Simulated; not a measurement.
## Charge state −1 of H_F in NaF (Fm-3m)

Aim: the structure, spin and electronic states of H_F in NaF (Fm-3m) with charge −1. The model is a cell of 54 host atoms with 1 F taken out and 1 H put in.

Program: an electronic-structure code. Level of theory: plane-wave PAW DFT, PBEsol, HSE06 and PBE0 form with 0.526 exact exchange; relaxation and single points of a defect supercell at fixed charge in a uniform background. Results are calculated unless marked as measured.

**1. The structure**

The cell holds 54 atoms: 27 Na, 26 F and 1 H. Its edges and angles: a = 9.816 Å, b = 9.816 Å, c = 9.816 Å, α = 60.0°, β = 60.0°, γ = 60.0°. It derives from NaF (space group Fm-3m). Nearest the centre at fractional (0.500, 0.500, 0.500): H28 at 0.00 Å, Na51 at 2.31 Å, Na47 at 2.31 Å, Na45 at 2.31 Å, Na35 at 2.31 Å, Na33 at 2.31 Å, Na29 at 2.31 Å, F44 at 3.27 Å. The cell carries charge −1.

As a file:

```xyz
54
Lattice="0.0000 6.9412 6.9412 6.9412 0.0000 6.9412 6.9412 6.9412 0.0000" Properties=species:S:1:pos:R:3 pbc="T T T"
Na    0.0000    0.0000    0.0000
F     2.3138    2.3138    2.3138
Na    2.3137    2.3137    0.0000
F     4.6275    4.6275    2.3138
Na    4.6275    4.6275    0.0000
F     6.9412    6.9412    2.3138
Na    2.3137    0.0000    2.3137
F     4.6275    2.3138    4.6275
Na    4.6274    2.3137    2.3137
F     6.9412    4.6275    4.6275
Na    6.9412    4.6275    2.3137
F     9.2550    6.9412    4.6275
Na    4.6275    0.0000    4.6275
F     6.9412    2.3138    6.9412
Na    6.9412    2.3137    4.6275
F     9.2550    4.6275    6.9412
Na    9.2550    4.6275    4.6275
F    11.5687    6.9412    6.9412
Na    0.0000    2.3137    2.3137
F     2.3138    4.6275    4.6275
Na    2.3137    4.6274    2.3137
F     4.6275    6.9412    4.6275
Na    4.6275    6.9412    2.3137
F     6.9412    9.2550    4.6275
Na    2.3137    2.3137    4.6274
F     4.6275    4.6275    6.9412
Na    4.6274    4.6274    4.6274
H     6.9412    6.9412    6.9412
Na    6.9412    6.9412    4.6274
F     9.2550    9.2550    6.9412
Na    4.6275    2.3137    6.9412
F     6.9412    4.6275    9.2550
Na    6.9412    4.6274    6.9412
F     9.2550    6.9412    9.2550
Na    9.2550    6.9412    6.9412
F    11.5687    9.2550    9.2550
Na    0.0000    4.6275    4.6275
F     2.3138    6.9412    6.9412
Na    2.3137    6.9412    4.6275
F     4.6275    9.2550    6.9412
Na    4.6275    9.2550    4.6275
F     6.9412   11.5687    6.9412
Na    2.3137    4.6275    6.9412
F     4.6275    6.9412    9.2550
Na    4.6274    6.9412    6.9412
F     6.9412    9.2550    9.2550
Na    6.9412    9.2550    6.9412
F     9.2550   11.5687    9.2550
Na    4.6275    4.6275    9.2550
F     6.9412    6.9412   11.5687
Na    6.9412    6.9412    9.2550
F     9.2550    9.2550   11.5687
Na    9.2550    9.2550    9.2550
F    11.5687   11.5687   11.5687
```

Screening for the image-charge correction: ε∞ = 1.90, ε0 = 5.29, computed on the host (DFPT, PBEsol).

The cell's shortest repeat is 9.8 Å.

Spin is on, and the cell's moment is fixed at 1 μB.

**2. Geometry, PBEsol**

Random displacements of about 0.05 Å break the site symmetry at the start, so that the relaxation can reach a distorted minimum if there is one. Forces are taken at one point at (¼, ¼, ¼). The cell holds 1 electron more than the neutral one, with a uniform background that keeps it neutral on the whole. The electron count is odd, so at least one spin is unpaired; this run locks the moment at 1 μB.

qm1_M1.relax/input.yaml reads:

```yaml
crystal:
  lattice:
    - [0.0, 2.31374787, 2.31374787]
    - [2.31374787, 0.0, 2.31374787]
    - [2.31374787, 2.31374787, 0.0]
  atoms:
    - { symbol: Na, position: [0.0, 0.0, 0.0] }
    - { symbol: F, position: [0.5, 0.5, 0.5] }
  supercell: [3, 3, 3]
  defects: [{ substitution: { at: 27, symbol: H } }]
total_charge: -1
basis:
  ecutwfc: 420
  xc_grid: 2
hamiltonian:
  xc: pbesol
kpoints:
  mp_grid: { grid: [1, 1, 1], shift: [0.25, 0.25, 0.25] }
magnetization:
  spin_polarized: true
  initial_magnetization: 1
  spin_locking: { lock_magnetization: hard }
scf:
  occupations: { method: fixed }
  max_iter: 100
output:
  forces: true
  charged_corrections:
    epsilon: 1.9
    static_epsilon: 5.29
    defect_position: [0.5, 0.5, 0.5]
relax:
  f_tol: 0.02
  max_steps: 60
  random_displacement: { amplitude: 0.05, seed: 7057 }
checkpoint:
  write: "../qm1_M1.relax.run"
  compress: false
  write_wavefunctions: true
  write_every: 100000
```

Run with:

```
$ dft run input.yaml --threads 32 --pin off --max-ram 84787MiB --backend cuda --events-out ev --progress --plain --runs-dir out --max-vram 78GiB
```

Numbers of over 12 decimals in the logs are rounded to 6 here.

What it wrote:

```text
[... repeated set-up lines and file paths are left out, and long positions are rounded to six places ...]
Engine: dft, aarch64-unknown-linux-gnu
Pseudopotentials: kind: paw
Pseudopotential: Na, paw, valence charge 9, recommended cutoff 420 eV (normal), Na.paw
Pseudopotential: F, paw, valence charge 7, recommended cutoff 420 eV (normal), F.paw
Pseudopotential: H, paw, valence charge 1, recommended cutoff 420 eV (normal), H.paw
Functional definition: PBEsol
  exchange = pbesol_x
  correlation = pbesol_c
device memory: the entry about to start is reckoned to put 5.1 GiB on a device that reports 129.9 GiB free (of which the cap on the GPU budget leaves the run 78.0 GiB)
GPU FFT provider: cuFFT
GPU libraries: cuBLAS 13.8.1, cuFFT 12.4.0, cuSOLVER 12.3.2
GPU matrix products: emulated (plane waves: as basis.precision tells), large ones in fixed point in workspaces of 1.00 GiB
Crystal: 54 atoms, lattice volume = 668.870 Å³
Basis set: ecut = 420 eV, 13107 PW (Γ), exchange–correlation on 144×144×144 points (8 copies of the dense FFT grid, shifted against one another)
Bands: 268, of which v1, the nominal top of the filled ones, is band 214 counted from 1 (213 counted from 0)
Symmetry: 1 space group operations
k-points: 1
Non-local potential: Na, projectors of the file, l = 0: 3, l = 1: 2, l = 2: 1
Non-local potential: F, projectors of the file, l = 0: 2, l = 1: 2, l = 2: 1
Non-local potential: H, projectors of the file, l = 0: 2, l = 1: 1
PAW form: soft (Blöchl's): semilocal exchange-correlation on the pseudo side does not see the compensation charge
PAW frozen core: Na, regenerated for the run's functional, and the local potential with it (the file was generated under x = pbe(κ = 0.804, μ = 0.219515), c = pbe(β = 0.066725))
PAW frozen core: F, regenerated for the run's functional, and the local potential with it (the file was generated under x = pbe(κ = 0.804, μ = 0.219515), c = pbe(β = 0.066725))
PAW one-centre angular grid: Na, 110 points (default); XC on 64 Gauss nodes
PAW one-centre angular grid: F, 110 points (default); XC on 64 Gauss nodes
PAW one-centre angular grid: H, 110 points (default); XC on 64 Gauss nodes
Initial density: superposition of atomic densities (chi_scale 0.1, normalization cell, long waves kept (reshape's long-wave potential 0.45 eV rms))
Starting moments: Σ|m| = 1 μB on 54 of 54 sites
Initial wavefunctions: pseudopotential atomic-orbital guess
GPU buffer pool allocated for 373248 grid points (all kernels)
GPU transforms: local potential and band sums: pruned to the plane-wave sphere, on 72×72×72
Functional: x = pbesol(κ = 0.804, μ = 0.123457), c = pbesol(β = 0.046)
SCF iter   1: F=—  HF=-60814.557369 eV  |Δ(HF+E_count)|=         —  Δρ=1.09e-1 (↑1.09e-1 ↓1.09e-1)  dr2=2.44e2  dr2_m=1.94e-2  M=1.000 μB ∫|m|=1.000 μB  Hψ=1516
preconditioner: auto → Resta (q_TF=auto, 2.532 Å⁻¹)  ε∞=4.3  [insulator: Δε(μ)=0.750 eV  Ē_g=10.033 eV  n_scr=168 (ndim 8)  ℏωp=18.1 eV  f_vac=0.000  ε∞_Penn≈4.3]
spin=Collinear: Resta preconditioning applied to the charge; magnetization (m = ρ↑ − ρ↓) channel mixes plain (no charge-response kernel on spin).
SCF iter   2: F=—  HF=-60753.386193 eV  |Δ(HF+E_count)|=    6.12e1  Δρ=4.15e-2 (↑4.03e-2 ↓4.15e-2)  dr2=4.32e1  dr2_m=1.07e-2  M=1.000 μB ∫|m|=1.003 μB  Hψ=959
SCF iter   3: F=—  HF=-60739.655341 eV  |Δ(HF+E_count)|=    1.37e1  Δρ=1.76e-2 (↑1.66e-2 ↓1.76e-2)  dr2=8.91e0  dr2_m=3.68e-3  M=1.000 μB ∫|m|=1.010 μB  Hψ=956
SCF iter   4: F=—  HF=-60736.138293 eV  |Δ(HF+E_count)|=    3.52e0  Δρ=4.79e-3 (↑4.56e-3 ↓4.79e-3)  dr2=5.50e-1  dr2_m=2.23e-4  M=1.000 μB ∫|m|=1.026 μB  Hψ=868
SCF iter   5: F=—  HF=-60736.088962 eV  |Δ(HF+E_count)|=   4.93e-2  Δρ=1.65e-3 (↑1.62e-3 ↓1.65e-3)  dr2=5.43e-2  dr2_m=3.22e-5  M=1.000 μB ∫|m|=1.034 μB  Hψ=733
SCF iter   6: F=—  HF=-60736.115991 eV  |Δ(HF+E_count)|=   2.70e-2  Δρ=1.12e-3 (↑1.12e-3 ↓1.10e-3)  dr2=2.09e-2  dr2_m=3.53e-6  M=1.000 μB ∫|m|=1.035 μB  Hψ=820
SCF iter   7: F=—  HF=-60736.116307 eV  |Δ(HF+E_count)|=   3.15e-4  Δρ=1.59e-4 (↑1.59e-4 ↓1.57e-4)  dr2=7.83e-4  dr2_m=3.46e-7  M=1.000 μB ∫|m|=1.036 μB  Hψ=819
SCF iter   8: F=—  HF=-60736.115568 eV  |Δ(HF+E_count)|=   7.39e-4  Δρ=4.15e-5 (↑4.03e-5 ↓4.15e-5)  dr2=5.08e-5  dr2_m=3.64e-8  M=1.000 μB ∫|m|=1.036 μB  Hψ=699
SCF iter   9: F=—  HF=-60736.115572 eV  |Δ(HF+E_count)|=   4.41e-6  Δρ=3.88e-5 (↑3.88e-5 ↓3.84e-5)  dr2=2.36e-5  dr2_m=2.74e-9  M=1.000 μB ∫|m|=1.036 μB  Hψ=1399
SCF iter  10: F=-60736.115568 eV  HF=-60736.115567 eV  |Δ(HF+E_count)|=   5.39e-6  Δρ=8.73e-6 (↑8.73e-6 ↓8.69e-6)  dr2=1.80e-6  dr2_m=1.59e-9  M=1.000 μB ∫|m|=1.036 μB  Hψ=1547
SCF 1 converged in 10 iterations: F = -60736.115568 eV  dr2 = 1.80e-6
  greatest PAW one-centre occupation: 0.999 electrons in one spin orbital (limit 2), on the Na atom at site 40 (counted from 0), in its partial waves of l = 0
relax step   1: F+E_penalty+E_count = -60736.11556752 eV  Δ(F+E_penalty+E_count) = +0.000e0 eV  max|allowed force component| = 2.905e-1 eV/Å  Δτ_max = 0.0000 Å  (10 SCF iters, dr2 threshold 1.00e-5 eV, accepted)
[... the SCF cycles and remarks between the steps are left out from here to the last step ...]
relax step   2: F+E_penalty+E_count = -60736.26594959 eV  Δ(F+E_penalty+E_count) = -1.504e-1 eV  max|allowed force component| = 1.998e-1 eV/Å  Δτ_max = 0.0804 Å  (6 SCF iters, dr2 threshold 5.27e-6 eV, accepted)
relax step   3: F+E_penalty+E_count = -60736.38026680 eV  Δ(F+E_penalty+E_count) = -1.143e-1 eV  max|allowed force component| = 1.303e-2 eV/Å  Δτ_max = 0.0456 Å  (7 SCF iters, dr2 threshold 2.49e-6 eV, accepted)
iter 1 solved again at ethr=5.20e-11 eV; its pass at ethr=3.10e-3 eV (dr2=2.22e-7 eV) is discarded
SCF iter   1: F=—  HF=-60736.380267 eV  |Δ(HF+E_count)|=         —  Δρ=3.54e-6 (↑3.54e-6 ↓3.39e-6)  dr2=2.29e-7  dr2_m=7.41e-10  M=1.000 μB ∫|m|=1.035 μB  Hψ=1303
SCF iter   2: F=—  HF=-60736.380267 eV  |Δ(HF+E_count)|=   4.89e-8  Δρ=2.18e-6 (↑2.18e-6 ↓2.08e-6)  dr2=1.02e-7  dr2_m=4.17e-10  M=1.000 μB ∫|m|=1.035 μB  Hψ=537
SCF iter   3: F=-60736.380267 eV  HF=-60736.380267 eV  |Δ(HF+E_count)|=   9.33e-8  Δρ=7.73e-7 (↑7.73e-7 ↓7.47e-7)  dr2=1.81e-8  dr2_m=5.92e-11  M=1.000 μB ∫|m|=1.035 μB  Hψ=1225
SCF 4 converged in 3 iterations: F = -60736.380267 eV  dr2 = 1.81e-8
relax step   4: F+E_penalty+E_count = -60736.38026687 eV  Δ(F+E_penalty+E_count) = -7.874e-8 eV  max|allowed force component| = 1.300e-2 eV/Å  Δτ_max = 0.0000 Å  (3 SCF iters, accepted)
NSCF: frozen V_eff on 1 k-points
the search or the solves at the SCF's close seem to have found levels that the self-consistency loop had missed (the run counts 2). By its estimate they hold under 1e-12 electrons; where the run keeps them, the occupations were computed again with them
SCF converged after 3 iterations
Magnetization: 1.0000 μB (214.0000 up, 213.0000 down)
Absolute magnetization: 1.0391 μB (∫|ρ↑−ρ↓|, with the PAW one-centre terms)
Spin contamination: 0.0004 ħ² per cell (⟨S²⟩ above its minimum at these occupations)
Per-site moments (μB) at R_I (Å): [(0.00707189, 0.954802), (0.00260078, 0.953469), (0.00581991, 0.952585), [... 6 left out ...]
Free energy (F): -60736.380267 eV
Harris-Foulkes:  -60736.380267 eV  (|F-HF|=1.62e-8)
Internal energy: -60736.380267 eV  (E = F + TS)
E sigma→0 (E₀):  -60736.380267 eV
Fermi energy:    7.357756 (↑ 7.357756, ↓ 2.875008) eV
--- Per-component energies (eV) ---
  E_band       = -6278.698370
  E_kinetic    = 8686.217483
  E_local      = -45533.941177  (includes V_loc(G=0)·N_el)
  E_nonlocal   = 5054.583338
  E_hartree    = 16154.281547
  E_xc         = -3126.109614
  E_vxc        = -4036.351327  (∫ρ·V_xc dr)
  E_paw        = -11876.428856  (= ΣΔE_a)
  E_vpaw       = -2757.816786  (= ΣTr[D̂ρ^β])
  E_aug_tail   = 0.050089  (compensation charges beyond the density's cutoff)
  E_ewald      = -30097.613317
  E_core_change = 2.580240  (= ΣΔE_core)
  E_smearing   = -0.000000  (= −TS)
  E_closure    = 0.000000  (closes the sum)
  E_deformation_potential = -12.899173  (in the stress; not in F)
  Σ components = -60736.380267   (vs F -60736.380267, Δ=0.00e0)
--- Forces (eV/Å), atoms counted from 1 ---
  atom   1  Na     0.00366629    -0.00370944     0.00006159
  atom   2  F     -0.00874667     0.00121885    -0.00313021
  [... 4 atoms left out ...]
  [... 48 more lines of this table ...]
  max |Σ_I F_I| component: 4.51e-5 eV/Å
--- Charged-cell corrections in eV (Makov–Payne, q = -1.000 e, ε = 5.290) ---
  F (periodic)     = -60736.380267  (uncorrected; the corrections below are reported, never added to it)
  E_corr1          = +0.449495  (monopole, q²α_M/2εL)
  F Makov-Payne    = -60735.930772  (F + E_corr1; no measured alignment; for a localised charge, not one spread in a band: unchecked)
  no potential alignment in this run, which stands beside a crystal: run the host's input off dft write-host-input, and read the two finished runs by dft place-levels (neither reads a slab, a wire or a sheet, whose cell leaves a vacuum)
--- Band table (eV) ---
  k-point 0 ↑: bands = ["-45.9005", "-45.8959", "-45.8942", "-45.8928", "-45.8903", "-45.8892", "-45.8703", "-45.8660", "-45.8650", [... rest cut ...]
  k-point 0 ↓: bands = ["-45.8973", "-45.8928", "-45.8911", "-45.8897", "-45.8872", "-45.8861", "-45.8654", "-45.8610", "-45.8600", [... rest cut ...]
--- Relaxed structure (4 steps of the walk, 4 accepted, 0 SCFs on fresh bases) ---
  F+E_penalty+E_count = -60736.38026687 eV   max|allowed force component| = 1.300e-2 eV/Å
  atoms:
    - { symbol: Na, position: [-0.000518, 0.000153, -1.7253019761015638e-5] }
    - { symbol: F, position: [0.165854, 0.167232, 0.166727] }
    [... 4 atoms left out ...]
  [... 48 more lines of this table ...]
```

Run time: 2.9 s. Hardware: 1 × NVIDIA GB200 with 32 threads of Arm Neoverse V2, shared host; peak memory 1.5 GiB.

The steps of the relaxation:

| step | energy less that of the first step (eV) | largest force component (eV/Å) |
| --- | --- | --- |
| 1 | 0.0000 | 0.2905 |
| 2 | -0.1504 | 0.1998 |
| 3 | -0.2647 | 0.0130 |
| 4 | -0.2647 | 0.0130 |

The atoms that moved most (Å, from the sites as typed, ahead of the random displacement, the mean shift of all atoms taken out):

| atom | dx | dy | dz | length |
| --- | --- | --- | --- | --- |
| Na47 | 0.000 | 0.020 | -0.001 | 0.020 |
| Na29 | 0.002 | 0.000 | -0.020 | 0.020 |
| Na35 | 0.020 | 0.002 | -0.001 | 0.020 |
| Na51 | 0.001 | 0.001 | 0.019 | 0.019 |
| Na33 | 0.000 | -0.018 | 0.001 | 0.018 |
| Na45 | -0.017 | 0.000 | 0.001 | 0.017 |
| F30 | -0.006 | -0.006 | -0.003 | 0.009 |
| F26 | 0.008 | 0.003 | 0.002 | 0.009 |

The largest force component ends at 0.0130 eV/Å, within the tolerance of 0.02 eV/Å. The energy fell by 0.26 eV, counted from the randomly displaced start.

Neighbours of H28 at the end:

| atom | distance (Å) |
| --- | --- |
| Na33 | 2.330 |
| Na45 | 2.332 |
| Na51 | 2.332 |
| Na35 | 2.332 |
| Na29 | 2.334 |
| Na47 | 2.335 |
| F16 | 3.264 |
| F34 | 3.264 |
| F30 | 3.264 |
| F26 | 3.264 |
| F44 | 3.265 |
| F32 | 3.265 |
| F22 | 3.265 |
| F46 | 3.266 |
| F10 | 3.266 |
| F12 | 3.267 |

**3. Geometry, HSE06**

A change of functional changes the forces, most of all where a carrier localises, so the structure is relaxed again under HSE06.

The sampling is now the zone centre alone.

qm1_M1.hrelax/input.yaml reads:

```yaml
crystal:
  checkpoint: "../qm1_M1.relax.run"
  host: checkpoint
total_charge: -1
basis:
  ecutwfc: 420
  xc_grid: 2
hamiltonian:
  xc: hse06
kpoints:
  mp_grid: { grid: [1, 1, 1] }
magnetization:
  spin_polarized: true
  initial_magnetization: 1
  spin_locking: { lock_magnetization: hard }
scf:
  occupations: { method: fixed }
  max_iter: 100
output:
  forces: true
  charged_corrections:
    epsilon: 1.9
    static_epsilon: 5.29
    defect_position: [0.5, 0.5, 0.5]
relax:
  f_tol: 0.03
  max_steps: 40
  escape_saddle: false
checkpoint:
  read: "../qm1_M1.relax.run"
  write: "../qm1_M1.hrelax.run"
  compress: false
  write_wavefunctions: true
  write_every: 100000
```

What it wrote:

```text
[...]
Warning: checkpoint.read: hamiltonian.xc differs: saved pbesol, current hse06; the SCF iterates under this deck's functional from the saved state
crystal.checkpoint: the structure is that of <dir>, a `relax` run, at its step 4: its result, under pbesol at a charge of -1 e; 54 atoms read, 0 with a starting moment; this deck's functional is hse06; crystal.structure_sha256 for this input is
exact exchange: scf.exx.singularity resolves to wigner_seitz, which cuts the screened interaction at the faces of the exchange supercell's Wigner-Seitz cell, so that each pair interacts once, at the shortest of its separations (the periodic images that this [...]
[...]
davidson cushion auto → on  (no smearing: the cushion is to keep the highest requested band from converging to the state above it; pin scf.eigensolver.cushion to override)
[...]
GPU FFT provider: cuFFT
GPU libraries: cuBLAS 13.8.1, cuFFT 12.4.0, cuSOLVER 12.3.2
[...]
Crystal: 54 atoms, lattice volume = 668.870 Å³
Basis set: ecut = 420 eV, 13107 PW (Γ), exchange–correlation on 144×144×144 points (8 copies of the dense FFT grid, shifted against one another)
Bands: 268, of which v1, the nominal top of the filled ones, is band 214 counted from 1 (213 counted from 0)
Symmetry: 1 space group operations
[...]
k-points: 1
[...]
Starting moments: Σ|m| = 1 μB on 54 of 54 sites; this step starts from the density that it was given
[...]
GPU buffer pool allocated for 373248 grid points (all kernels)
[...]
SCF iter   7: F=-61228.053943 eV  HF=-61228.053943 eV  |Δ(HF+E_count)|=   1.63e-7  Δρ=4.31e-6 (↑2.84e-6 ↓4.31e-6)  dr2=3.88e-8  dr2_m=6.83e-8  M=1.000 μB ∫|m|=1.022 μB  Hψ=1462
SCF 1 converged in 7 iterations: F = -61228.053943 eV  dr2 = 3.88e-8
[...]
Exchange kernel: α = 0.2500, screened, ω = 0.2079 Å⁻¹, Wigner–Seitz truncation, v(0) = 847.1960 eV·Å³, q-mesh 1×1×1, nearest image of the exchange supercell L = 9.82 Å, pair-density grid 40×40×40, without the augmentation charges, whose exchange is taken in [...]
Frozen-core exchange: fock
[...]
SCF iter   6: F=-61228.324230 eV  HF=-61228.324254 eV  |Δ(HF+E_count)|=   3.27e-4  Δρ=5.00e-5 (↑4.96e-5 ↓5.00e-5)  dr2=3.17e-5  dr2_m=2.60e-8  M=1.000 μB ∫|m|=1.027 μB  Hψ=1336
SCF 2 stopped early in 6 iterations: F = -61228.324230 eV  dr2 = 3.17e-5
  Residual-converged pass: ⟨swp⟩=3.0  Hψ=1498  notcnv=0  max |occ|·‖R‖ = 5.1e-6 eV (tolerance 6.7e-6 eV)  dr2=3.26e-5  dr2_m=2.59e-8  dr2_onsite=9.57e-6  max |Δocc| = 0.0e0
hybrid outer 1: dexx = +8.867e-2 eV, tail = 2.22e-4 eV
SCF iter   1: F=—  HF=-61228.324093 eV  |Δ(HF+E_count)|=         —  Δρ=2.31e-5 (↑2.31e-5 ↓2.21e-5)  dr2=7.06e-6  dr2_m=9.19e-9  M=1.000 μB ∫|m|=1.027 μB  Hψ=1336
[...]
SCF iter   4: F=-61228.324096 eV  HF=-61228.324095 eV  |Δ(HF+E_count)|=   8.64e-8  Δρ=2.75e-6 (↑2.75e-6 ↓2.66e-6)  dr2=3.88e-8  dr2_m=7.86e-10  M=1.000 μB ∫|m|=1.027 μB  Hψ=1438
SCF 3 converged in 4 iterations: F = -61228.324096 eV  dr2 = 3.88e-8
[...]
hybrid outer 2: dexx = +3.024e-6 eV, tail = 1.16e-7 eV, Δε = 1.42e-3 eV (about 3.88e-5 eV left of the loop's levels), ΔF = 2.99e-4 eV/Å (tail 2.05e-4)
WARN: the filled states extend beyond the cell (their overlap across the Brillouin zone is 0.069, against 0 in a metal and nearly 1 for localised states). With one k-point a hybrid's gap, moments and forces can then be wrong. [...]
this state was not tested for a lower state beside it, because the functional holds exact exchange (a hybrid, or Hartree-Fock), whose exchange loop this test does not read (fock_operator); [...]
relax step   1: F+E_penalty+E_count = -61228.32409557 eV  Δ(F+E_penalty+E_count) = +0.000e0 eV  max|allowed force component| = 2.595e-2 eV/Å  Δτ_max = 0.0000 Å  (17 SCF iters, accepted)
hybrid SCF converged: 2 outer / 10 inner (+7 warm-up), last move |dexx| = 3.02e-6 eV, tail = 1.16e-7 eV
Magnetization: 1.0000 μB (214.0000 up, 213.0000 down)
Absolute magnetization: 1.0296 μB (∫|ρ↑−ρ↓|, with the PAW one-centre terms)
[...]
Per-site moments (μB) at R_I (Å): [(0.00707786, 0.954802), (0.00323002, 0.953469), (0.00628307, 0.952585), [... 6 left out ...]
Free energy (F): -61228.324096 eV
[...]
Internal energy: -61228.324096 eV  (E = F + TS)
E sigma→0 (E₀):  -61228.324096 eV
Fermi energy:    7.583619 (↑ 7.583619, ↓ 1.967440) eV
[...]
--- Forces (eV/Å), atoms counted from 1 ---
  atom   1  Na     0.00372905    -0.00374616     0.00011288
  atom   2  F     -0.00678176     0.00349542    -0.00094417
  [... 4 atoms left out ...]
  [... 48 more lines of this table ...]
  max |Σ_I F_I| component: 6.69e-4 eV/Å
--- Charged-cell corrections in eV (Makov–Payne, q = -1.000 e, ε = 5.290) ---
[...]
E_corr1          = +0.449495  (monopole, q²α_M/2εL)
[...]
--- Band table (eV) ---
[...]
guard bands above this table: 25 of the run's 268 bands. The solve was not asked for them (output.publish_guard_bands: true or output.eigenvalues: true publishes all)
--- Relaxed structure (1 steps of the walk, 1 accepted, 0 SCFs on fresh bases) ---
  F+E_penalty+E_count = -61228.32409557 eV   max|allowed force component| = 2.595e-2 eV/Å
  atoms:
    - { symbol: Na, position: [-0.000518, 0.000153, -1.7253019761015638e-5] }
    - { symbol: F, position: [0.165854, 0.167232, 0.166727] }
    [... 4 atoms left out ...]
  [... 48 more lines of this table ...]
```

It took 5.2 s on 1 × NVIDIA GB200 with 32 threads; peak memory 1.5 GiB.

No atom moved by 0.005 Å in the relaxation.

The largest force component ends at 0.0259 eV/Å, within the tolerance of 0.03 eV/Å.

[end of part 1 of 2]

[Logs are printed without paths, hosts, clocks, repeated set-up lines and the standing remarks that a program may print on its own settings, such as how far it seeks lower states.]

[Hosts, paths, dates, database ids (printed as entryN), source tags and the programs' standing remarks are cut or masked in the printed files.]

[A defect's name tells the site on which it was built; relaxed atoms can leave that site.]

[For some hosts the program warned that the k-mesh of the response run may be too coarse for force constants and the static dielectric constant; such warnings are not shown here.]
